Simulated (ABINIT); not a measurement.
**Quasiparticle gap of SnS2 (Berndtite-2T) in ABINIT**

Aim: the G0W0 gap of SnS2 (Berndtite-2T) on PBEsol, step by step.

Calculated with ABINIT 10.8.3; PBEsol and many-body steps on it, plane waves.

The database entry behind the starting cell differs from later determinations by our own check (c about 0.5 % short), so it need not match the best structure at ambient conditions.

### 1. The starting structure

It takes space group P-3m1 (No. 164, trigonal). Conventional cell: a = 3.639 Å, b = 3.639 Å, c = 5.868 Å, α = 90.00°, β = 90.00°, γ = 120.00°. Nearest to Sn lie 6 S at 2.56 Å. S has 3 Sn at 2.56 Å nearest. Farther neighbours and most contacts between anions are not listed.

The cell and positions come from the Crystallography Open Database and are kept as given unless a step says otherwise.

### 2. Ground state

This step: ABINIT 10.8.3; DFT, PBEsol, plane waves, norm-conserving pseudopotentials.

The ground-state density comes first.

run.abi

```
acell 3*1.0 Angstrom
rprim 
  3.639000000016 -0.000000000004 0.000000000000
  -1.819500000005 3.151466444388 0.000000000000
  0.000000000000 0.000000000000 5.868000000000
ntypat 2
znucl 50 16
natom 3
typat 1 2 2
xred 
  0.000000000000 0.000000000000 0.000000000000
  0.333333333333 0.666666666667 0.250000000000
  0.666666666667 0.333333333333 0.750000000000
pp_dirpath "pseudos"
pseudos "Sn.upf, S.upf"
ecut 38
ngkpt 6 6 4
nshiftk 1
shiftk 0 0 0
kptopt 1
chksymbreak 0
nband 22
occopt 1
tolvrs 1e-10
nstep 60
prtwf 0
indata_prefix "in"
outdata_prefix "out"
tmpdata_prefix "tmp"
```

Run with:

```sh
$ OMP_NUM_THREADS=1 mpirun -n 4 abinit run.abi > log
```

Numbers of over 12 decimals in the logs are rounded to 6 here.

The log of the run:

```text
.Version 10.8.3 of ABINIT. v10.8.2 released Aug 2026.

 Symmetries : space group P-3 m 1 (#164); Bravais hP (primitive hexag.)
================================================================================
 Values of the parameters that define the memory need of the present run
     intxc =       0    ionmov =       0      iscf =       7    lmnmax =       6
     lnmax =       6     mgfft =      64  mpssoang =       3    mqgrid =    3078
     natom =       3  nloc_mem =       1    nspden =       1   nspinor =       1
    nsppol =       1      nsym =      12    n1xccc =    2501    ntypat =       2
    occopt =       1   xclevel =       2
-    mband =          22        mffmem =           1         mkmem =           6
       mpw =        5137          nfft =      102400          nkpt =          24
================================================================================
  Rough estimation (10% accuracy) of disk space for files :
================================================================================

--------------------------------------------------------------------------------
------------- Echo of variables that govern the present computation ------------
--------------------------------------------------------------------------------
 -outvars: echo values of preprocessed input variables --------
            acell      1.8897261259E+00  1.8897261259E+00  1.8897261259E+00 Bohr

      chksymbreak           0
             ecut      3.80000000E+01 Hartree
-          fftalg         312

              ixc     -116133
              kpt      0.00000000E+00  0.00000000E+00  0.00000000E+00
                       1.66666667E-01  0.00000000E+00  0.00000000E+00
                       3.33333333E-01  0.00000000E+00  0.00000000E+00
                       5.00000000E-01  0.00000000E+00  0.00000000E+00
                       1.66666667E-01  1.66666667E-01  0.00000000E+00
                       3.33333333E-01  1.66666667E-01  0.00000000E+00
                       3.33333333E-01  3.33333333E-01  0.00000000E+00
                       0.00000000E+00  0.00000000E+00  2.50000000E-01
                       1.66666667E-01  0.00000000E+00  2.50000000E-01
   [... 13 further rows ...]
                       3.33333333E-01  1.66666667E-01  5.00000000E-01
                       3.33333333E-01  3.33333333E-01  5.00000000E-01
         kptrlatt        6    0    0      0    6    0      0    0    4
          kptrlen      4.12602802E+01
P           mkmem           6
            natom           3
            nband          22
            ngfft          40      40      64
             nkpt          24
            nstep          60
             nsym          12
           ntypat           2
              occ      2.000000  2.000000  2.000000  2.000000  2.000000  2.000000
                       2.000000  2.000000  2.000000  2.000000  2.000000  2.000000
                       2.000000  2.000000  2.000000  2.000000  2.000000  0.000000
                       0.000000  0.000000  0.000000  0.000000
            prtwf           0
            rprim      3.6390000000E+00 -4.0000000000E-12  0.0000000000E+00
[...]
spgroup         164

           tolvrs      1.00000000E-10

             xred      0.0000000000E+00  0.0000000000E+00  0.0000000000E+00
[...]
znucl       50.00000   16.00000

================================================================================

 chkinp: Checking input parameters for consistency.

================================================================================
== DATASET  1 ==================================================================
-   mpi_nproc: 4, omp_nthreads: 1 (-1 if OMP is not activated)

--- !DatasetInfo
iteration_state: {dtset: 1, }
dimensions: {natom: 3, nkpt: 24, mband: 22, nsppol: 1, nspinor: 1, nspden: 1, mpw: 5137, }
cutoff_energies: {ecut:  38.0, pawecutdg:  -1.0, }
electrons: {nelect:   3.40000000E+01, charge:   0.00000000E+00, occopt:   1.00000000E+00, tsmear:   1.00000000E-02, }

 Real(R)+Recip(G) space primitive vectors, cartesian coordinates (Bohr,Bohr^-1):
 R(1)=  6.8767134  0.0000000  0.0000000  G(1)=  0.1454183  0.0839573  0.0000000
 R(2)= -3.4383567  5.9554085  0.0000000  G(2)=  0.0000000  0.1679146  0.0000000
 R(3)=  0.0000000  0.0000000 11.0889129  G(3)=  0.0000000  0.0000000  0.0901802
 Unit cell volume ucvol=  4.5413131E+02 bohr^3
 Angles (23,13,12)=  9.00000000E+01  9.00000000E+01  1.20000000E+02 degrees

 getcut: wavevector=  0.0000  0.0000  0.0000  ngfft=  40  40  64
         ecut(hartree)=     38.000   => boxcut(ratio)=   2.07986

--- Pseudopotential description ------------------------------------------------
- Sn Generated using ONCVPSP code by D. R. Hamann
- 50.00000  22.00000  180301                  znucl, zion, pspdat
12 -116133 2 -1 1628                          pspcod,pspxc,lmax,lloc,mmax
     nproj     2     2     2
  pspatm : epsatm=   27.40034533
         --- l  ekb(1:nproj) -->
[...]
pspatm: atomic psp has been read  and splines computed

- S Generated using ONCVPSP code by D. R. Hamann
- 16.00000   6.00000  180301                  znucl, zion, pspdat
12 -116133 2 -1 1146                          pspcod,pspxc,lmax,lloc,mmax
     nproj     2     2     2
  pspatm : epsatm=    8.71840686
         --- l  ekb(1:nproj) -->
[...]
--------------------------------------------------------------------------------

_setup2: Arith. and geom. avg. npw (full set) are    5081.979    5081.955

================================================================================

--- !BeginCycle
iteration_state: {dtset: 1, }
solver: {iscf: 7, nstep: 60, nline: 4, wfoptalg: 0, }
tolerances: {tolvrs: 1.00E-10, }

     iter   Etot(hartree)      deltaE(h)  residm     vres2
 ETOT  1  -242.99300427346    -2.430E+02 2.966E-01 2.965E+02
 ETOT  2  -243.49229546556    -4.993E-01 3.175E-02 6.760E+01
 ETOT  3  -243.49943775646    -7.142E-03 1.939E-03 7.872E-01
 ETOT  4  -243.49949274964    -5.499E-05 7.988E-03 4.063E-02
 ETOT  5  -243.49949490151    -2.152E-06 3.737E-03 1.373E-02
 ETOT  6  -243.49949764127    -2.740E-06 8.506E-04 2.211E-03
 ETOT  7  -243.49949776705    -1.258E-07 9.060E-04 3.330E-05
 ETOT  8  -243.49949776842    -1.368E-09 1.230E-04 1.542E-05
 ETOT  9  -243.49949776938    -9.533E-10 1.560E-04 5.677E-08
 ETOT 10  -243.49949776938    -6.054E-12 5.612E-05 2.029E-09
 ETOT 11  -243.49949776938     2.501E-12 2.887E-05 6.142E-11

 At SCF step   11       vres2   =  6.14E-11 < tolvrs=  1.00E-10 =>converged.

 Cartesian components of stress tensor (hartree/bohr^3)
  sigma(1 1)=  1.42901396E-04  sigma(3 2)=  0.00000000E+00
  sigma(2 2)=  1.42901396E-04  sigma(3 1)=  0.00000000E+00
  sigma(3 3)=  1.43215070E-04  sigma(2 1)=  1.11089786E-15

--- !ResultsGS
iteration_state: {dtset: 1, }
comment   : Summary of ground state results
lattice_vectors:
- [  6.8767134,  -0.0000000,   0.0000000, ]
- [ -3.4383567,   5.9554085,   0.0000000, ]
- [  0.0000000,   0.0000000,  11.0889129, ]
lattice_lengths: [   6.87671,    6.87671,   11.08891, ]
lattice_angles: [ 90.000,  90.000, 120.000, ] # degrees, (23, 13, 12)
lattice_volume:   4.5413131E+02
convergence: {deltae:  2.501E-12, res2:  6.142E-11, residm:  2.887E-05, diffor: null, }
etotal    :  -2.43499498E+02
entropy   :   0.00000000E+00
fermie    :   1.77283195E-01
cartesian_stress_tensor: # hartree/bohr^3
- [  1.42901396E-04,   1.11089786E-15,   0.00000000E+00, ]
- [  1.11089786E-15,   1.42901396E-04,   0.00000000E+00, ]
- [  0.00000000E+00,   0.00000000E+00,   1.43215070E-04, ]
pressure_GPa:  -4.2074E+00
xred      :
- [  0.0000E+00,   0.0000E+00,   0.0000E+00, Sn]
- [  3.3333E-01,   6.6667E-01,   2.5000E-01,  S]
- [  6.6667E-01,   3.3333E-01,   7.5000E-01,  S]
cartesian_forces: # hartree/bohr
- [  4.07874899E-31,  -2.35486683E-31,  -0.00000000E+00, ]
- [  4.07874899E-31,   9.65495400E-30,   1.97391547E-03, ]
- [ -8.15749799E-31,  -9.41946732E-30,  -1.97391547E-03, ]
force_length_stats: {min:   4.70973366E-31, max:   1.97391547E-03, mean:   1.31594365E-03, }

 Integrated electronic density in atomic spheres:
 ------------------------------------------------
 Atom  Sphere_radius  Integrated_density
[...]
2        2.00000          3.85842243
    3        2.00000          3.85842243
================================================================================

 ----iterations are completed or convergence reached----

 Mean square residual over all n,k,spin=   15.553E-08; max=  28.870E-06
 reduced coordinates (array xred) for    3 atoms
       0.000000000000      0.000000000000      0.000000000000
       0.333333333333      0.666666666667      0.250000000000
       0.666666666667      0.333333333333      0.750000000000
 rms dE/dt=  1.0318E-02; max dE/dt=  2.1889E-02; dE/dt below (all hartree)
    1       0.000000000000      0.000000000000      0.000000000000
    2       0.000000000000     -0.000000000000     -0.021888576741
    3       0.000000000000      0.000000000000      0.021888576741

 cartesian coordinates (angstrom) at end:
    1      0.000000     0.000000     0.000000
    2      2e-12     2.100978     1.467000
    3      1.819500     1.050489     4.401000

 cartesian forces (hartree/bohr) at end:
    1      0.000000    -0.000000    -0.000000
    2      0.000000     0.000000     0.00197392
    3     -0.000000    -0.000000    -0.00197392
 frms,max,avg= 9.3051268E-04 1.9739155E-03   0.000E+00  0.000E+00  0.000E+00 h/b

 cartesian forces (eV/Angstrom) at end:
    1      0.000000    -0.000000    -0.000000
    2      0.000000     0.000000     0.101503
    3     -0.000000    -0.000000    -0.101503
 frms,max,avg= 4.7848886E-02 1.0150281E-01   0.000E+00  0.000E+00  0.000E+00 e/A
 length scales=  1.889726125908  1.889726125908  1.889726125908 bohr
              =  1.000000000000  1.000000000000  1.000000000000 angstroms
 prteigrs : about to open file out_EIG
 Fermi (or HOMO) energy (hartree) =   0.17728   Average Vxc (hartree)=  -0.37040
 Eigenvalues (hartree) for nkpt=  24  k points:
 kpt#   1, nband= 22, wtk=  0.00694, kpt=  0.0000  0.0000  0.0000 (reduced coord)
  -4.55578   -2.93223   -2.93223   -2.93204   -0.59191   -0.59191   -0.59014   -0.58910
  -0.58910   -0.33419   -0.25602   -0.03360    0.15271    0.15271    0.16299    0.16299
   0.17728    0.24561    0.30618    0.37350    0.37350    0.50022
 prteigrs : prtvol=0 or 1, do not print more k-points.

--- !EnergyTerms
iteration_state     : {dtset: 1, }
comment             : Components of total free energy in Hartree
kinetic             :  8.48273036486238E+01
hartree             :  1.00311206924564E+02
xc                  : -3.31496082023189E+01
Ewald energy        : -1.11605022302957E+02
psp_core            :  3.35687797161655E+00
local_psp           : -2.83960461503377E+02
non_local_psp       : -3.27979430553046E+00
total_energy        : -2.43499497769379E+02
total_energy_eV     : -6.62595888450495E+03
band_energy         : -3.27282944300811E+01

 Cartesian components of stress tensor (hartree/bohr^3)
  sigma(1 1)=  1.42901396E-04  sigma(3 2)=  0.00000000E+00
  sigma(2 2)=  1.42901396E-04  sigma(3 1)=  0.00000000E+00
  sigma(3 3)=  1.43215070E-04  sigma(2 1)=  1.11089786E-15

-Cartesian components of stress tensor (GPa)         [Pressure= -4.2074E+00 GPa]
- sigma(1 1)=  4.20430423E+00  sigma(3 2)=  0.00000000E+00
- sigma(2 2)=  4.20430423E+00  sigma(3 1)=  0.00000000E+00
- sigma(3 3)=  4.21353282E+00  sigma(2 1)=  3.26837435E-11

== END DATASET(S) ==============================================================
================================================================================

 -outvars: echo values of variables after computation  --------
           etotal     -2.4349949777E+02
            nband          22
             nkpt          24
          spgroup         164
 [... the other variables as echoed above ...]

 Calculation completed.
```

Elapsed: 28 s, on 4 MPI ranks of Arm Neoverse V1, shared host; peak memory 0.39 GiB; 1.9 min of CPU time.

This step gave:

```yaml
total_energy: -6625.9589 eV
gap: 1.366 eV
k_of_the_valence_top: 0, 0, 0
k_of_the_conduction_bottom: 0.5, 0, 0.25
least_direct_gap: 1.859 eV
pressure: -4.207 GPa
```

The gap is indirect, with the least direct gap 0.49 eV higher.

The cutoff was set for levels, not for stress, so the pressure can be off by some GPa.

[end of part 1 of 3]

[Paths, hosts, dates, memory and timing lines, banners, echoed tables and standing remarks are left out of the program output.]

[Logs are printed without paths, hosts, clocks, repeated set-up lines and the standing remarks that a program may print on its own settings, such as how far it seeks lower states.]

[Runs of the session that timed out or met a known fault of the program may be left out.]

[Hosts, paths, dates, database ids (printed as entryN), source tags and the programs' standing remarks are cut or masked in the printed files.]

[G0W0 gaps are taken among the corrected bands and points alone; a level outside them can change the order at an edge.]

[Where the unnamed code stands beside ABINIT at settings called matched, ABINIT's density can come from a denser mesh and the files from another edition; pairs whose starting gaps differed by over 0.03 eV were left out, so agreement reads better than it is.]
